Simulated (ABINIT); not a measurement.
# SnS2 (Berndtite-2T): G0W0 with ABINIT, start to end, part 3 of 3

How does a plane-wave GW calculation on SnS2 (Berndtite-2T) run from the first input to the gap?

ABINIT 10.8.3; PBEsol and many-body steps on it, plane waves. Known limits of the many-body steps: not at the basis limit; no spin-orbit coupling; coarse k mesh.

So far. Step 3 (Bands along the symmetry lines): The gap is 1.322 eV, −0.044 eV from the run before at this level. Step 4 (Empty states on the mesh, 3×3×2 mesh, 106 bands): On this mesh the gap is 1.819 eV. The earlier step found 1.366 eV, so this mesh misses an edge.

The database entry behind the starting cell differs from later determinations by our own check (c about 0.5 % short), so it need not match the best structure at ambient conditions.

## (5) Screening, 3×3×2 mesh, 98 bands, screening to 130.6 eV

The RPA dielectric matrix is built and inverted for each q.

This step: RPA screening on PBEsol, plane waves, norm-conserving pseudopotentials.

run.abi reads:

```
acell 3*1.0 Angstrom
rprim 
  3.639000000016 -0.000000000004 0.000000000000
  -1.819500000005 3.151466444388 0.000000000000
  0.000000000000 0.000000000000 5.868000000000
ntypat 2
znucl 50 16
natom 3
typat 1 2 2
xred 
  0.000000000000 0.000000000000 0.000000000000
  0.333333333333 0.666666666667 0.250000000000
  0.666666666667 0.333333333333 0.750000000000
pp_dirpath "pseudos"
pseudos "Sn.upf, S.upf"
ecut 38
ngkpt 3 3 2
nshiftk 1
shiftk 0 0 0
kptopt 1
chksymbreak 0
istwfk *1
occopt 1
irdwfk 1
optdriver 3
nband 98
ecuteps 4.8
inclvkb 2
awtr 1
symchi 1
indata_prefix "in"
outdata_prefix "out"
tmpdata_prefix "tmp"
```

Run with:

```sh
$ OMP_NUM_THREADS=1 mpirun -n 8 abinit run.abi > log
```

Numbers of over 12 decimals in the logs are rounded to 6 here.

What it wrote:

```text
.Version 10.8.3 of ABINIT. v10.8.2 released Aug 2026.

 Symmetries : space group P-3 m 1 (#164); Bravais hP (primitive hexag.)
[... echo of the input left out ...]
== DATASET  1 ==================================================================
-   mpi_nproc: 8, omp_nthreads: 1 (-1 if OMP is not activated)

--- !DatasetInfo
iteration_state: {dtset: 1, }
dimensions: {natom: 3, nkpt: 6, mband: 98, nsppol: 1, nspinor: 1, nspden: 1, mpw: 5155, }
cutoff_energies: {ecut:  38.0, pawecutdg:  -1.0, }
electrons: {nelect:   3.40000000E+01, charge:   0.00000000E+00, occopt:   1.00000000E+00, tsmear:   1.00000000E-02, }

 SCREENING: Calculation of the susceptibility and dielectric matrices

 Based on a program developped by R.W. Godby, V. Olevano, G. Onida, and L. Reining.
 Incorporated in ABINIT by V. Olevano, G.-M. Rignanese, and M. Torrent.
.Using double precision arithmetic ; gwpc =  8

[... cell and pseudopotentials left out ...]
--------------------------------------------------------------------------------

 ==== K-mesh for the wavefunctions ====
 Number of points in the irreducible wedge :     6
[... list of points left out ...]
 Together with 12 symmetry operations and time-reversal symmetry
 yields    18 points in the full Brillouin Zone.

 ==== Q-mesh for the screening function ====
 Number of points in the irreducible wedge :     6
[... list of points left out ...]
 Together with 12 symmetry operations and time-reversal symmetry
 yields    18 points in the full Brillouin Zone.

 setmesh: FFT mesh size selected  =    24x   24x   45
          total number of points  =        25920

 vcoul_init : cutoff-mode = AUXILIARY_FUNCTION
 q-points for optical limit:   1
     1)      0.000010    0.000020    0.000030

- screening: taking advantage of time-reversal symmetry
- Maximum band index for partially occupied states nbvw = 17
- Remaining bands to be divided among processors   nbcw = 81
- Number of bands treated by each node ~10

 Number of electrons calculated from density =   34.0000; Expected =   34.0000
 average of density, n =  0.074868
 r_s =    1.4719
 omega_plasma =   26.3939 [eV]

 calculating chi0 at frequencies [eV] :
  1    0.000000E+00    0.000000E+00
  2    0.000000E+00    2.639395E+01

--------------------------------------------------------------------------------
  q-point number  1        q = ( 0.000000, 0.000000, 0.000000) [r.l.u.]
--------------------------------------------------------------------------------
[... chi0 elements left out ...]
 For q-point:  0.000010 0.000020 0.000030
  dielectric constant =  11.8651
  dielectric constant without local fields =  13.7654

  Average fulfillment of the sum rule on Im[epsilon] for q-point    1 :     56.27  [%]
[... wings left out ...]
  q-point number  2        q = ( 0.333333, 0.000000, 0.000000) [r.l.u.]
--------------------------------------------------------------------------------
[... chi0 elements left out ...]
  Average fulfillment of the sum rule on Im[epsilon] for q-point    2 :     61.34  [%]

 [... 4 further q-points ...]
```

It took 12 s on 8 MPI ranks of Arm Neoverse V1, shared host; peak memory 1.4 GiB; 93 s of CPU time.

Numbers from this step:

```yaml
eps_infinity_with_local_fields_on_this_mesh_along_the_program_s_q_direction: 11.87
the_same_without_local_fields: 13.77
plasma_frequency: 26.39 eV
plane_waves_in_the_screening_matrix: 245
```

Local fields lower ε∞ by 14 %. On a Γ-centred mesh this coarse the value itself is usually too large, while a short band sum pulls it down.

## (6) Self-energy, 3×3×2 mesh, 98 bands, screening to 130.6 eV

The self-energy is evaluated for the states that the input lists, and the levels follow from it, in one-shot runs by the linearised quasiparticle equation.

This step: G0W0 on PBEsol, plane waves, norm-conserving pseudopotentials.

Edit run.abi of step 5 so:

```diff
@@ -24,8 +24,17 @@
 irdwfk 1
-optdriver 3
+optdriver 4
 nband 98
+gwcalctyp 0
+ecutsigx 38
+symsigma 1
+nkptgw 2
+kptgw 
+  0.0000000000 0.0000000000 0.0000000000
+  0.3333333333 0.0000000000 0.5000000000
+bdgw 
+  15 19
+  16 19
 ecuteps 4.8
-inclvkb 2
-awtr 1
-symchi 1
+irdscr 1
+ppmodel 1
 indata_prefix "in"
```

What it wrote:

```text
.Version 10.8.3 of ABINIT. v10.8.2 released Aug 2026.

 Symmetries : space group P-3 m 1 (#164); Bravais hP (primitive hexag.)
[... echo of the input left out ...]
== DATASET  1 ==================================================================
-   mpi_nproc: 8, omp_nthreads: 1 (-1 if OMP is not activated)

--- !DatasetInfo
iteration_state: {dtset: 1, }
dimensions: {natom: 3, nkpt: 6, mband: 98, nsppol: 1, nspinor: 1, nspden: 1, mpw: 5155, }
cutoff_energies: {ecut:  38.0, pawecutdg:  -1.0, }
electrons: {nelect:   3.40000000E+01, charge:   0.00000000E+00, occopt:   1.00000000E+00, tsmear:   1.00000000E-02, }

 SIGMA: Calculation of the GW corrections

 Based on a program developped by R.W. Godby, V. Olevano, G. Onida, and L. Reining.
 Incorporated in ABINIT by V. Olevano, G.-M. Rignanese, and M. Torrent.
.Using double precision arithmetic ; gwpc =  8

[... cell and pseudopotentials left out ...]
--------------------------------------------------------------------------------

 ==== K-mesh for the wavefunctions ====
 Number of points in the irreducible wedge :     6
[... list of points left out ...]
 Together with 12 symmetry operations and time-reversal symmetry
 yields    18 points in the full Brillouin Zone.

 ==== Q-mesh for screening function ====
 Number of points in the irreducible wedge :     6
[... list of points left out ...]
 Together with 12 symmetry operations and time-reversal symmetry
 yields    18 points in the full Brillouin Zone.

 vcoul_init : cutoff-mode = AUXILIARY_FUNCTION
 q-points for optical limit:   1
     1)      0.000010    0.000020    0.000030
 setmesh: FFT mesh size selected  =    36x   36x   64
          total number of points  =        82944

 Number of electrons calculated from density =   34.0000; Expected =   34.0000
 average of density, n =  0.074868
 r_s =    1.4719
 omega_plasma =   26.3939 [eV]

 === KS Band Gaps ===
  >>>> For spin  1
   Minimum direct gap =   1.8593 [eV], located at k-point      :   0.0000  0.0000  0.0000
   Fundamental gap    =   1.8187 [eV], Top of valence bands at :   0.0000  0.0000  0.0000
                                       Bottom of conduction at :   0.3333  0.0000  0.5000
 SIGMA fundamental parameters:
 PLASMON POLE MODEL  1
 number of plane-waves for SigmaX                 5155
 number of plane-waves for SigmaC and W            245
 number of plane-waves for wavefunctions          5155
 number of bands                                    98
 number of independent spin polarizations            1
 number of spinorial components                      1
 number of k-points in IBZ                           6
 number of q-points in IBZ                           6
 number of symmetry operations                      12
 number of k-points in BZ                           18
 number of q-points in BZ                           18
 number of frequencies for dSigma/dE                 9
 frequency step for dSigma/dE [eV]                0.25
 number of omega for Sigma on real axis              0
 max omega for Sigma on real axis  [eV]           0.00
 zcut for avoiding poles [eV]                     0.10

 EPSILON^-1 parameters (SCR file):
 dimension of the eps^-1 matrix on file            245
 dimension of the eps^-1 matrix used               245
 number of plane-waves for wavefunctions          5155
 number of bands                                    98
 number of q-points in IBZ                           6
 number of frequencies                               2
 number of real frequencies                          1
 number of imag frequencies                          1

 matrix elements of self-energy operator (all in [eV])

 Perturbative Calculation

--- !SelfEnergy_ee
iteration_state: {dtset: 1, }
kpoint     : [   0.000,    0.000,    0.000, ]
spin       : 1
KS_gap     :    1.859
QP_gap     :    2.863
Delta_QP_KS:    1.003
data: !SigmaeeData |
     Band     E0 <VxcDFT>   SigX SigC(E0)      Z dSigC/dE  Sig(E)    E-E0       E
       15   4.435 -13.574 -16.290   2.279   0.770  -0.299 -13.911  -0.337   4.099
       16   4.435 -13.574 -16.290   2.279   0.770  -0.299 -13.911  -0.337   4.099
       17   4.824 -13.400 -16.051   2.190   0.771  -0.297 -13.756  -0.355   4.469
       18   6.683 -13.131  -8.840  -3.478   0.797  -0.254 -12.483   0.648   7.331
       19   8.331 -11.117  -6.266  -4.083   0.809  -0.236 -10.496   0.621   8.952

--- !SelfEnergy_ee
iteration_state: {dtset: 1, }
kpoint     : [   0.333,    0.000,    0.500, ]
spin       : 1
KS_gap     :    2.369
QP_gap     :    3.355
Delta_QP_KS:    0.987
data: !SigmaeeData |
     Band     E0 <VxcDFT>   SigX SigC(E0)      Z dSigC/dE  Sig(E)    E-E0       E
       16   3.724 -12.645 -15.550   2.386   0.771  -0.297 -13.046  -0.401   3.324
       17   4.274 -13.273 -16.028   2.282   0.770  -0.298 -13.637  -0.364   3.910
       18   6.643 -12.888  -8.910  -3.195   0.795  -0.257 -12.265   0.623   7.265
       19   9.670 -11.087  -6.245  -4.142   0.803  -0.246 -10.525   0.562  10.232

== END DATASET(S) ==============================================================
================================================================================

 -outvars: echo values of variables after computation  --------
           etotal      0.0000000000E+00
            nband          98
             nkpt           6
          spgroup         164
 [... the other variables as echoed above ...]

 Calculation completed.
```

Wall time 6 s (8 MPI ranks); peak memory 1 GiB; 47 s of CPU time.

Numbers from this step:

```yaml
g0w0_gap_on_the_points_computed: 2.796 eV
starting_gap_on_the_mesh: 1.819 eV
k_of_the_valence_top: 0, 0, 0
k_of_the_conduction_bottom: 0.3333, 0, 0.5
z_at_the_valence_top: 0.771
z_at_the_conduction_bottom: 0.795
least_direct_g0w0_gap_on_the_computed_points: 2.862 eV
```

The gap on the mesh goes from 1.82 eV to 2.80 eV, a correction of +0.98 eV. The start differs from the 1.37 eV found before because the two sample other k points.

Limits: finite bands, cutoff and mesh; no spin-orbit coupling; coarse k mesh. v1 is the top filled band, c1 the lowest empty one. Levels before and after the correction, in eV, zero at the valence-band top of each column:

|  | conduction bottom | valence top |
| --- | --- | --- |
| Kohn-Sham | 1.82 | 0.00 |
| G0W0 | 2.80 | 0.00 |

|  | level | energy (eV) |
| --- | --- | --- |
| Kohn-Sham | Γ v3-v2 | -0.389 |
| Kohn-Sham | Γ v1 | 0.000 |
| Kohn-Sham | Γ c1 | 1.859 |
| Kohn-Sham | Γ c2 | 3.508 |
| Kohn-Sham | (0.333 0 0.5) v2 | -1.100 |
| Kohn-Sham | (0.333 0 0.5) v1 | -0.550 |
| Kohn-Sham | (0.333 0 0.5) c1 | 1.819 |
| Kohn-Sham | (0.333 0 0.5) c2 | 4.846 |
| G0W0 | Γ v3-v2 | -0.370 |
| G0W0 | Γ v1 | 0.000 |
| G0W0 | Γ c1 | 2.862 |
| G0W0 | Γ c2 | 4.483 |
| G0W0 | (0.333 0 0.5) v2 | -1.145 |
| G0W0 | (0.333 0 0.5) v1 | -0.559 |
| G0W0 | (0.333 0 0.5) c1 | 2.796 |
| G0W0 | (0.333 0 0.5) c2 | 5.763 |

## (7) Where the time went

Times are wall times on 8 MPI ranks of Arm Neoverse V1, shared host, good to a factor of about two.

| step | time | share | memory (GiB) |
| --- | --- | --- | --- |
| ground state | 16 s | 21 % | 0.74 |
| bands along the symmetry lines | 23 s | 31 % | 0.73 |
| empty states on the mesh | 17 s | 24 % | 0.67 |
| screening | 12 s | 16 % | 1.4 |
| self-energy | 6 s | 8 % | 1.0 |

## (8) Summary of results

```json
{"PBEsol gap": "1.32 eV, indirect", "G0W0 gap on the mesh": "2.80 eV", "G0W0 gap over the zone (rigid shift)": "2.30 eV", "GW settings": "3×3×2 mesh, 98 bands, screening to 130.6 eV, Godby-Needs plasmon pole", "known limits": "not at the basis limit; no spin-orbit coupling; coarse k mesh"}
```

In words: G0W0 moves the gap on the mesh from 1.82 eV to 2.80 eV (+0.98 eV), with Z of 0.77 and 0.80 at the edges. The mesh misses the band edges by 0.50 eV in all; a rigid shift gives 2.30 eV for the zone. Local fields lower the RPA ε∞ on this mesh from 13.77 to 11.87; a Γ-centred mesh this coarse tends to raise both, most where the direct gap is narrow, while a short band sum lowers them. Only 2 of the mesh's irreducible points were corrected, so a valley elsewhere could overtake. Bands and cutoff are finite, so the gap is not at the basis limit. The miss can reach some tenths of an eV and take either sign; the mesh is an error of its own. In the G0W0 run levels were corrected at 2 k points alone, so a gap called «on the mesh» is the least over those, and an edge elsewhere would be missed. A denser mesh or path gives a starting gap of 1.32 eV: the GW mesh misses a band edge, so its gaps are not the fundamental one. The 3×3×2 mesh is coarse for this cell, which bears on the long-range parts of exchange and screening. The many-body steps are scalar-relativistic: spin-orbit coupling is not in them.

[Paths, hosts, dates, memory and timing lines, banners, echoed tables and standing remarks are left out of the program output.]

[Logs are printed without paths, hosts, clocks, repeated set-up lines and the standing remarks that a program may print on its own settings, such as how far it seeks lower states.]

[Runs of the session that timed out or met a known fault of the program may be left out.]

[Hosts, paths, dates, database ids (printed as entryN), source tags and the programs' standing remarks are cut or masked in the printed files.]

[G0W0 gaps are taken among the corrected bands and points alone; a level outside them can change the order at an edge.]

[Where the unnamed code stands beside ABINIT at settings called matched, ABINIT's density can come from a denser mesh and the files from another edition; pairs whose starting gaps differed by over 0.03 eV were left out, so agreement reads better than it is.]
